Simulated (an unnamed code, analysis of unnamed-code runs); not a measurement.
# Preparing AlN (P6_3mc) as a host crystal

Aim: the runs on the perfect crystal AlN (P6_3mc) that a defect calculation needs first.

Main program and level: unnamed code; plane-wave PAW DFT, PBE; relaxation of the host's cell and atoms; PAW set soft_1, in the first sound run; inputs show where later runs differ.

## (1) Starting point

It takes space group P6_3mc (No. 186, hexagonal). Conventional cell: a = 3.129 Å, b = 3.129 Å, c = 5.017 Å, α = 90.00°, β = 90.00°, γ = 120.00°. Nearest to Al lie 4 N at 1.90 to 1.91 Å. Nearest to N lie 4 Al at 1.90 to 1.91 Å. Farther neighbours and most contacts between anions are not listed.

## (2) Host cell relaxation

Lattice and positions are set free, within the symmetry that the program keeps.

Contents of cell/input.yaml:

```yaml
crystal:
  lattice:
    - [3.1285881, 0.0, 0.0]
    - [-1.5642941, 2.7094368, 0.0]
    - [0.0, 0.0, 5.016955]
  atoms:
    - { symbol: Al, position: [0.66666667, 0.33333333, 0.499287] }
    - { symbol: Al, position: [0.33333333, 0.66666667, 0.999287] }
    - { symbol: "N", position: [0.66666667, 0.33333333, 0.880713] }
    - { symbol: "N", position: [0.33333333, 0.66666667, 0.380713] }
basis:
  ecutwfc: 420
  xc_grid: 2
hamiltonian:
  xc: pbe
  pseudopotentials: { kind: paw, paw: { folder: soft_1 } }
kpoints:
  mp_grid: { grid: [10, 10, 6] }
scf:
  occupations: { method: fixed }
  max_iter: 100
relax:
  f_tol: 0.005
  max_steps: 60
  cell: {}
output:
  forces: true
  stress: true
checkpoint:
  write: "../cell.run"
  compress: false
  write_wavefunctions: false
  write_every: 100000
```

Started as:

```
> dft run input.yaml --threads 4 --pin off --max-ram 7536MiB --backend cpu --events-out ev --progress --plain --runs-dir out
```

Numbers of over 12 decimals in the logs are rounded to 6 here.

Log:

```text
[... repeated set-up lines and file paths are left out, and long positions are rounded to six places ...]
Engine: dft, aarch64-unknown-linux-gnu
Pseudopotentials: kind: paw
Pseudopotential: Al, paw, valence charge 3, recommended cutoff 420 eV (normal), soft_1/Al.paw
Pseudopotential: N, paw, valence charge 5, recommended cutoff 420 eV (normal), soft_1/N.paw
Functional definition: PBE
  parameter kappa = 0.804
  parameter beta = 0.066725
  exchange = pbe_x(kappa = kappa, mu = beta*pi^2/3)
  correlation = pbe_c(beta = beta)
Crystal: 4 atoms, lattice volume = 42.527 Å³
Basis set: ecut = 420 eV, 833 PW (Γ), exchange–correlation on 48×48×72 points (8 copies of the dense FFT grid, shifted against one another)
Bands: 12, of which v1, the nominal top of the filled ones, is band 8 counted from 1 (7 counted from 0)
Symmetry: 12 space group operations
Space group: P63mc (ITA 186), of the structure as read, at distance tolerance 3.5e-5 Å
k-points: 56 of 600 (time reversal used)
Non-local potential: Al, projectors of the file, l = 0: 2, l = 1: 2, l = 2: 1
Non-local potential: N, projectors of the file, l = 0: 2, l = 1: 2, l = 2: 1
PAW form: soft (Blöchl's): semilocal exchange-correlation on the pseudo side does not see the compensation charge
PAW one-centre angular grid: Al, 110 points (default); XC on 64 Gauss nodes
PAW one-centre angular grid: N, 110 points (default); XC on 64 Gauss nodes
Initial density: superposition of atomic densities (chi_scale 0.1, normalization cell, long waves kept (reshape's long-wave potential 0.00 eV rms))
Initial wavefunctions: pseudopotential atomic-orbital guess
Functional: x = pbe(κ = 0.804, μ = 0.219515), c = pbe(β = 0.066725)
SCF iter   1: F=—  HF=-1851.340518 eV  |F-HF|=—  |Δ(HF+E_count)|=         —  Δρ=1.36e-1  dr2=9.68e0  ethr=3.10e-3  ⟨swp⟩=4.7  Hψ=3572  notcnv=0  defer=22
preconditioner: auto → none  [insulator: Δε(μ)=5.285 eV  Ē_g=14.103 eV  n_scr=2 (ndim 8)  ℏωp=22.8 eV  f_vac=0.000  ε∞_Penn≈3.6]
SCF iter   2: F=—  HF=-1848.951730 eV  |F-HF|=—  |Δ(HF+E_count)|=    2.39e0  Δρ=7.68e-2  dr2=1.51e0  ethr=3.10e-3  ⟨swp⟩=3.2  Hψ=2054  notcnv=0  defer=106
SCF iter   3: F=—  HF=-1848.531098 eV  |F-HF|=—  |Δ(HF+E_count)|=   4.21e-1  Δρ=2.31e-2  dr2=1.16e-1  ethr=3.10e-3  ⟨swp⟩=2.2  Hψ=1589  notcnv=0  defer=103
SCF iter   4: F=—  HF=-1848.519450 eV  |F-HF|=—  |Δ(HF+E_count)|=   1.16e-2  Δρ=1.39e-3  dr2=4.10e-4  ethr=7.27e-4  ⟨swp⟩=2.0  Hψ=816  notcnv=0  defer=112
SCF iter   5: F=—  HF=-1848.519306 eV  |F-HF|=—  |Δ(HF+E_count)|=   1.44e-4  Δρ=3.80e-4  dr2=1.53e-5  ethr=2.56e-6  ⟨swp⟩=2.1  Hψ=1075  notcnv=0  defer=112
SCF iter   6: F=—  HF=-1848.519290 eV  |F-HF|=—  |Δ(HF+E_count)|=   1.58e-5  Δρ=2.76e-5  dr2=2.07e-7  ethr=9.58e-8  ⟨swp⟩=2.0  Hψ=1115  notcnv=0  defer=2
SCF iter   7: F=-1848.519290 eV  HF=-1848.519290 eV  |F-HF|=1.14e-9  |Δ(HF+E_count)|=   8.16e-8  Δρ=3.55e-6  dr2=3.11e-9  ethr=6.25e-10  ⟨swp⟩=4.0  Hψ=2126  notcnv=0
SCF 1 converged in 7 iterations: F = -1848.519290 eV  dr2 = 3.11e-9
  greatest PAW one-centre occupation: 0.788 electrons in one spin orbital (limit 2), on the N atom at site 3 (counted from 0), in its partial waves of l = 0
relax step   1: F+E_penalty+E_count = -1848.51929032 eV  Δ(F+E_penalty+E_count) = +0.000e0 eV  max|allowed force component| = 3.955e-3 eV/Å  Δτ_max = 0.0000 Å  P = +0.167 GPa  Ω = 42.527 Å³  (7 SCF iters, dr2 threshold 1.00e-7 eV, accepted)
[... the SCF cycles and remarks between the steps are left out from here to the last step ...]
relax step   2: F+E_penalty+E_count = -1848.51927826 eV  Δ(F+E_penalty+E_count) = +1.206e-5 eV  max|allowed force component| = 2.694e-3 eV/Å  Δτ_max = 0.0002 Å  P = +0.081 GPa  Ω = 42.545 Å³  energy of the carried Pulay correction = -2.893e-5 eV  (3 SCF iters, dr2 threshold 8.52e-8 eV, accepted)
relax step   3: F+E_penalty+E_count = -1848.51925485 eV  Δ(F+E_penalty+E_count) = +2.341e-5 eV  max|allowed force component| = 5.397e-4 eV/Å  Δτ_max = 0.0001 Å  P = -0.002 GPa  Ω = 42.563 Å³  energy of the carried Pulay correction = -5.727e-5 eV  (4 SCF iters, dr2 threshold 1.82e-8 eV, accepted)
Initial wavefunctions: pseudopotential atomic-orbital guess (no wavefunctions were taken with the density)
iter 1 solved again at ethr=9.82e-9 eV; its pass at ethr=3.10e-3 eV (dr2=1.57e-6 eV) is discarded
SCF iter   1: F=—  HF=-1848.519343 eV  |F-HF|=—  |Δ(HF+E_count)|=         —  Δρ=8.01e-6  dr2=1.04e-8  ethr=9.82e-9  ⟨swp⟩=3.1  Hψ=5673  notcnv=0  defer=112
SCF iter   2: F=—  HF=-1848.519320 eV  |F-HF|=—  |Δ(HF+E_count)|=   2.31e-5  Δρ=4.13e-6  dr2=3.33e-9  ethr=6.53e-11  ⟨swp⟩=3.1  Hψ=1331  notcnv=0  defer=112
SCF iter   3: F=—  HF=-1848.519320 eV  |F-HF|=—  |Δ(HF+E_count)|=  3.21e-10  Δρ=2.64e-6  dr2=1.19e-9  ethr=2.08e-11  ⟨swp⟩=1.0  Hψ=672  notcnv=0  defer=112
SCF iter   4: F=—  HF=-1848.519320 eV  |F-HF|=—  |Δ(HF+E_count)|=  7.45e-10  Δρ=9.74e-7  dr2=2.54e-10  ethr=7.43e-12  ⟨swp⟩=2.0  Hψ=1110  notcnv=0  defer=112
SCF iter   5: F=-1848.519320 eV  HF=-1848.519320 eV  |F-HF|=2.96e-12  |Δ(HF+E_count)|=  1.89e-11  Δρ=1.44e-7  dr2=6.44e-12  ethr=1.00e-12  ⟨swp⟩=3.0  Hψ=2462  notcnv=0
SCF 4 converged in 5 iterations: F = -1848.519320 eV  dr2 = 6.44e-12
relax step   4: F+E_penalty+E_count = -1848.51932032 eV  Δ(F+E_penalty+E_count) = -6.547e-5 eV  max|allowed force component| = 5.511e-4 eV/Å  Δτ_max = 0.0000 Å  P = +0.001 GPa  Ω = 42.563 Å³  stress off target by 3.18e-3 GPa  SCF on the basis re-selected at this cell (its energy is not comparable with the rows above)  (5 SCF iters)
basis re-selected at this cell: Δ(F+E_penalty+E_count) = -6.547e-5 eV, ΔP = +0.003 GPa vs the last step (what re-selecting the basis moved, of the pressure what is left beyond the Pulay correction that the steps carried, after the strain that the cell walked [...]
SCF converged after 5 iterations
Free energy (F): -1848.519320 eV
Harris-Foulkes:  -1848.519320 eV  (|F-HF|=2.96e-12)
Internal energy: -1848.519320 eV  (E = F + TS)
E sigma→0 (E₀):  -1848.519320 eV
Fermi energy:    6.940179 eV
--- Per-component energies (eV) ---
  E_band       = 27.817569
  E_kinetic    = 311.848211
  E_local      = -424.286288  (includes V_loc(G=0)·N_el)
  E_nonlocal   = 88.822501
  E_hartree    = 156.411289
  E_xc         = -197.684180
  E_vxc        = -213.436508  (∫ρ·V_xc dr)
  E_paw        = -1195.499879  (= ΣΔE_a)
  E_vpaw       = -47.954671  (= ΣTr[D̂ρ^β])
  E_aug_tail   = 0.001714  (compensation charges beyond the density's cutoff)
  E_ewald      = -588.132688
  E_smearing   = -0.000000  (= −TS)
  E_closure    = -0.000000  (closes the sum)
  Σ components = -1848.519320   (vs F -1848.519320, Δ=0.00e0)
--- Forces (eV/Å), atoms counted from 1 ---
  atom   1  Al     0.00000000     0.00000000    -0.00055191
  atom   2  Al    -0.00000000     0.00000000    -0.00055191
  atom   3  N      0.00000000     0.00000000     0.00055023
  atom   4  N     -0.00000000    -0.00000000     0.00055023
  max |Σ_I F_I| component: 3.36e-6 eV/Å
--- Stress (GPa, compression-positive) ---
       -0.000455      -0.000000      -0.000000
       -0.000000      -0.000455      -0.000000
       -0.000000      -0.000000       0.003175
  P = ⅓ Tr σ = 0.0008 GPa (0.008 kbar)
--- Relaxed structure (3 steps of the walk, 3 accepted, 1 SCFs on fresh bases) ---
  F+E_penalty+E_count = -1848.51932032 eV   max|allowed force component| = 5.511e-4 eV/Å   (the final SCF, on the basis selected at the relaxed cell)
  cell:  # Å, volume = 42.5629 Å³
    - [3.129757, 2.8878298454078277e-8, 0]
    - [-1.564879, 2.710449, 0]
    - [0, 0, 5.017403]
  atoms:
    - { symbol: Al, position: [0.666667, 0.333333, 0.499235] }
    - { symbol: Al, position: [0.333333, 0.666667, 0.999235] }
    - { symbol: N, position: [0.666667, 0.333333, 0.880765] }
    - { symbol: N, position: [0.333333, 0.666667, 0.380765] }
```

It took 2.9 s on 4 threads of Arm Neoverse V1, shared host; peak memory 0.33 GiB.

Little changed from the start: no atom moved by 0.005 Å and no cell edge by 0.1 %.

Numbers from this step:

```
pressure : 7.55e-4 GPa
```

## (3) Primitive cell on a dense mesh

A dense mesh gives the host's converged energy, against which the supercell's sampling is tested.

This step: plane-wave PAW DFT, PBE; single point of the host's primitive cell on a dense mesh; PAW set soft_1 (unnamed code).

Contents of dense/input.yaml:

```yaml
crystal:
  lattice:
    - [3.1297569577, 2.89e-08, 0.0]
    - [-1.5648785039, 2.7104490186, 0.0]
    - [0.0, 0.0, 5.0174033049]
  atoms:
    - { symbol: Al, position: [0.6666666667, 0.3333333333, 0.4992353736] }
    - { symbol: Al, position: [0.3333333333, 0.6666666667, 0.9992353736] }
    - { symbol: "N", position: [0.6666666667, 0.3333333333, 0.8807646264] }
    - { symbol: "N", position: [0.3333333333, 0.6666666667, 0.3807646264] }
basis:
  ecutwfc: 420
  xc_grid: 2
hamiltonian:
  xc: pbe
  pseudopotentials: { kind: paw, paw: { folder: soft_1 } }
kpoints:
  mp_grid: { grid: [10, 10, 6] }
scf:
  occupations: { method: fermi_dirac, width: 0.01 }
  max_iter: 80
```

Log:

```text
[...]
Crystal: 4 atoms, lattice volume = 42.563 Å³
Basis set: ecut = 420 eV, 833 PW (Γ), exchange–correlation on 48×48×72 points (8 copies of the dense FFT grid, shifted against one another)
Bands: 12, of which v1, the nominal top of the filled ones, is band 8 counted from 1 (7 counted from 0)
Symmetry: 12 space group operations
[...]
k-points: 56 of 600 (time reversal used)
[...]
SCF iter   1: F=—  HF=-1851.336758 eV  |F-HF|=—  |Δ(HF+E_count)|=         —  Δρ=1.36e-1  dr2=9.67e0  ethr=3.10e-3  ⟨swp⟩=5.6  Hψ=4159  notcnv=0
[...]
SCF iter   6: F=-1848.519320 eV  HF=-1848.519320 eV  |F-HF|=2.33e-8  |Δ(HF+E_count)|=   5.67e-7  Δρ=8.84e-6  dr2=2.82e-8  ethr=6.25e-10  ⟨swp⟩=2.1  Hψ=1352  notcnv=0
SCF 1 converged in 6 iterations: F = -1848.519320 eV  dr2 = 2.82e-8
[...]
SCF converged after 6 iterations
Free energy (F): -1848.519320 eV
[...]
Internal energy: -1848.519320 eV  (E = F + TS)
E sigma→0 (E₀):  -1848.519320 eV
Fermi energy:    8.959405 eV
[...]
```

Wall time 0.66 s (4 threads); peak memory 0.31 GiB.

In the SCF lines HF is the Harris–Foulkes energy and dr2 the Hartree energy of the density residual, in eV; the loop may stop once dr2 is under the threshold and the program's other checks hold. Hψ counts applications of the Hamiltonian.

## (4) Self-consistent run

This step: plane-wave PAW DFT, PBE; single point of the defect-free supercell, a test of its k-points; PAW set soft_1 (unnamed code).

System of this step: AlN (P6_3mc). The cell holds 72 atoms: 36 Al and 36 N. Cell: a = 9.389 Å, b = 9.389 Å, c = 10.035 Å, α = 90.0°, β = 90.0°, γ = 120.0°.

Contents of pristine.sampling/input.yaml:

```yaml
crystal:
  lattice:
    - [9.3892708731, 8.66e-08, 0.0]
    - [-4.6946355116, 8.1313470558, 0.0]
    - [0.0, 0.0, 10.0348066097]
  atoms:
    - { symbol: Al, position: [0.2222222222, 0.1111111111, 0.2496176868] }
    - { symbol: Al, position: [0.1111111111, 0.2222222222, 0.4996176868] }
    - { symbol: "N", position: [0.2222222222, 0.1111111111, 0.4403823132] }
    - { symbol: "N", position: [0.1111111111, 0.2222222222, 0.1903823132] }
    - { symbol: Al, position: [0.2222222222, 0.1111111111, 0.7496176868] }
    - { symbol: Al, position: [0.1111111111, 0.2222222222, 0.9996176868] }
    - { symbol: "N", position: [0.2222222222, 0.1111111111, 0.9403823132] }
    - { symbol: "N", position: [0.1111111111, 0.2222222222, 0.6903823132] }
    - { symbol: Al, position: [0.2222222222, 0.4444444444, 0.2496176868] }
    - { symbol: Al, position: [0.1111111111, 0.5555555556, 0.4996176868] }
    - { symbol: "N", position: [0.2222222222, 0.4444444444, 0.4403823132] }
    - { symbol: "N", position: [0.1111111111, 0.5555555556, 0.1903823132] }
    - { symbol: Al, position: [0.2222222222, 0.4444444444, 0.7496176868] }
    - { symbol: Al, position: [0.1111111111, 0.5555555556, 0.9996176868] }
    - { symbol: "N", position: [0.2222222222, 0.4444444444, 0.9403823132] }
    - { symbol: "N", position: [0.1111111111, 0.5555555556, 0.6903823132] }
    - { symbol: Al, position: [0.2222222222, 0.7777777778, 0.2496176868] }
    - { symbol: Al, position: [0.1111111111, 0.8888888889, 0.4996176868] }
    - { symbol: "N", position: [0.2222222222, 0.7777777778, 0.4403823132] }
    - { symbol: "N", position: [0.1111111111, 0.8888888889, 0.1903823132] }
    - { symbol: Al, position: [0.2222222222, 0.7777777778, 0.7496176868] }
    - { symbol: Al, position: [0.1111111111, 0.8888888889, 0.9996176868] }
    - { symbol: "N", position: [0.2222222222, 0.7777777778, 0.9403823132] }
    - { symbol: "N", position: [0.1111111111, 0.8888888889, 0.6903823132] }
    - { symbol: Al, position: [0.5555555556, 0.1111111111, 0.2496176868] }
    - { symbol: Al, position: [0.4444444444, 0.2222222222, 0.4996176868] }
    - { symbol: "N", position: [0.5555555556, 0.1111111111, 0.4403823132] }
    - { symbol: "N", position: [0.4444444444, 0.2222222222, 0.1903823132] }
    - { symbol: Al, position: [0.5555555556, 0.1111111111, 0.7496176868] }
    - { symbol: Al, position: [0.4444444444, 0.2222222222, 0.9996176868] }
    - { symbol: "N", position: [0.5555555556, 0.1111111111, 0.9403823132] }
    - { symbol: "N", position: [0.4444444444, 0.2222222222, 0.6903823132] }
    - { symbol: Al, position: [0.5555555556, 0.4444444444, 0.2496176868] }
    - { symbol: Al, position: [0.4444444444, 0.5555555556, 0.4996176868] }
    - { symbol: "N", position: [0.5555555556, 0.4444444444, 0.4403823132] }
    - { symbol: "N", position: [0.4444444444, 0.5555555556, 0.1903823132] }
    - { symbol: Al, position: [0.5555555556, 0.4444444444, 0.7496176868] }
    - { symbol: Al, position: [0.4444444444, 0.5555555556, 0.9996176868] }
    - { symbol: "N", position: [0.5555555556, 0.4444444444, 0.9403823132] }
    - { symbol: "N", position: [0.4444444444, 0.5555555556, 0.6903823132] }
    - { symbol: Al, position: [0.5555555556, 0.7777777778, 0.2496176868] }
    - { symbol: Al, position: [0.4444444444, 0.8888888889, 0.4996176868] }
    - { symbol: "N", position: [0.5555555556, 0.7777777778, 0.4403823132] }
    - { symbol: "N", position: [0.4444444444, 0.8888888889, 0.1903823132] }
    - { symbol: Al, position: [0.5555555556, 0.7777777778, 0.7496176868] }
    - { symbol: Al, position: [0.4444444444, 0.8888888889, 0.9996176868] }
    - { symbol: "N", position: [0.5555555556, 0.7777777778, 0.9403823132] }
    - { symbol: "N", position: [0.4444444444, 0.8888888889, 0.6903823132] }
    - { symbol: Al, position: [0.8888888889, 0.1111111111, 0.2496176868] }
    - { symbol: Al, position: [0.7777777778, 0.2222222222, 0.4996176868] }
    - { symbol: "N", position: [0.8888888889, 0.1111111111, 0.4403823132] }
    - { symbol: "N", position: [0.7777777778, 0.2222222222, 0.1903823132] }
    - { symbol: Al, position: [0.8888888889, 0.1111111111, 0.7496176868] }
    - { symbol: Al, position: [0.7777777778, 0.2222222222, 0.9996176868] }
    - { symbol: "N", position: [0.8888888889, 0.1111111111, 0.9403823132] }
    - { symbol: "N", position: [0.7777777778, 0.2222222222, 0.6903823132] }
    - { symbol: Al, position: [0.8888888889, 0.4444444444, 0.2496176868] }
    - { symbol: Al, position: [0.7777777778, 0.5555555556, 0.4996176868] }
    - { symbol: "N", position: [0.8888888889, 0.4444444444, 0.4403823132] }
    - { symbol: "N", position: [0.7777777778, 0.5555555556, 0.1903823132] }
    - { symbol: Al, position: [0.8888888889, 0.4444444444, 0.7496176868] }
    - { symbol: Al, position: [0.7777777778, 0.5555555556, 0.9996176868] }
    - { symbol: "N", position: [0.8888888889, 0.4444444444, 0.9403823132] }
    - { symbol: "N", position: [0.7777777778, 0.5555555556, 0.6903823132] }
    - { symbol: Al, position: [0.8888888889, 0.7777777778, 0.2496176868] }
    - { symbol: Al, position: [0.7777777778, 0.8888888889, 0.4996176868] }
    - { symbol: "N", position: [0.8888888889, 0.7777777778, 0.4403823132] }
    - { symbol: "N", position: [0.7777777778, 0.8888888889, 0.1903823132] }
    - { symbol: Al, position: [0.8888888889, 0.7777777778, 0.7496176868] }
    - { symbol: Al, position: [0.7777777778, 0.8888888889, 0.9996176868] }
    - { symbol: "N", position: [0.8888888889, 0.7777777778, 0.9403823132] }
    - { symbol: "N", position: [0.7777777778, 0.8888888889, 0.6903823132] }
basis:
  ecutwfc: 420
  xc_grid: 2
hamiltonian:
  xc: pbe
  pseudopotentials: { kind: paw, paw: { folder: soft_1 } }
kpoints:
  mp_grid: { grid: [1, 1, 1] }
scf:
  occupations: { method: fermi_dirac, width: 0.01 }
  max_iter: 80
```

Log:

```text
[...]
Crystal: 72 atoms, lattice volume = 766.132 Å³
Basis set: ecut = 420 eV, 14913 PW (Γ), exchange–correlation on 128×128×144 points (8 copies of the dense FFT grid, shifted against one another)
Bands: 216, of which v1, the nominal top of the filled ones, is band 144 counted from 1 (143 counted from 0)
Symmetry: 216 space group operations
[...]
k-points: 1
[...]
SCF iter   1: F=—  HF=-33322.571585 eV  |F-HF|=—  |Δ(HF+E_count)|=         —  Δρ=1.38e-1  dr2=1.79e2  ethr=3.10e-3  ⟨swp⟩=6.0  Hψ=952  notcnv=0
[...]
SCF iter   5: F=—  HF=-33270.029862 eV  |F-HF|=—  |Δ(HF+E_count)|=   1.84e-2  Δρ=2.89e-4  dr2=6.51e-4  ethr=6.03e-6  ⟨swp⟩=2.0  Hψ=298  notcnv=0  defer=17
automatic band count: iteration 5 solves 166 bands in place of 216: the levels show a gap, and the empty bands left out lie too high to hold charge; the band table lists the bands solved (type scf.n_extra_bands for more)
SCF iter   6: F=—  HF=-33270.030156 eV  |F-HF|=—  |Δ(HF+E_count)|=   2.94e-4  Δρ=4.83e-5  dr2=1.53e-5  ethr=2.26e-7  ⟨swp⟩=2.0  Hψ=295  notcnv=0  defer=17
SCF iter   7: F=-33270.030171 eV  HF=-33270.030171 eV  |F-HF|=1.13e-7  |Δ(HF+E_count)|=   1.52e-5  Δρ=5.06e-6  dr2=1.49e-7  ethr=2.66e-10  ⟨swp⟩=3.0  Hψ=457  notcnv=0
SCF 1 converged in 7 iterations: F = -33270.030171 eV  dr2 = 1.49e-7
[...]
SCF converged after 7 iterations
Free energy (F): -33270.030171 eV
[...]
Internal energy: -33270.030171 eV  (E = F + TS)
E sigma→0 (E₀):  -33270.030171 eV
Fermi energy:    9.005687 eV
[...]
```

Elapsed: 2.5 s, on 4 threads; peak memory 0.78 GiB.

This step gave:

```yaml
energy_over_dense_mesh: 0.04608 eV/atom
```

(Part 1 of 3 ends here.)

[Logs are printed without paths, hosts, clocks, repeated set-up lines and the standing remarks that a program may print on its own settings, such as how far it seeks lower states.]

[Hosts, paths, dates, database ids (printed as entryN), source tags and the programs' standing remarks are cut or masked in the printed files.]

[Runs of the host that timed out are not shown.]

[For some hosts the program warned that the k-mesh of the response run may be too coarse for force constants and the static dielectric constant; such warnings are not always shown.]
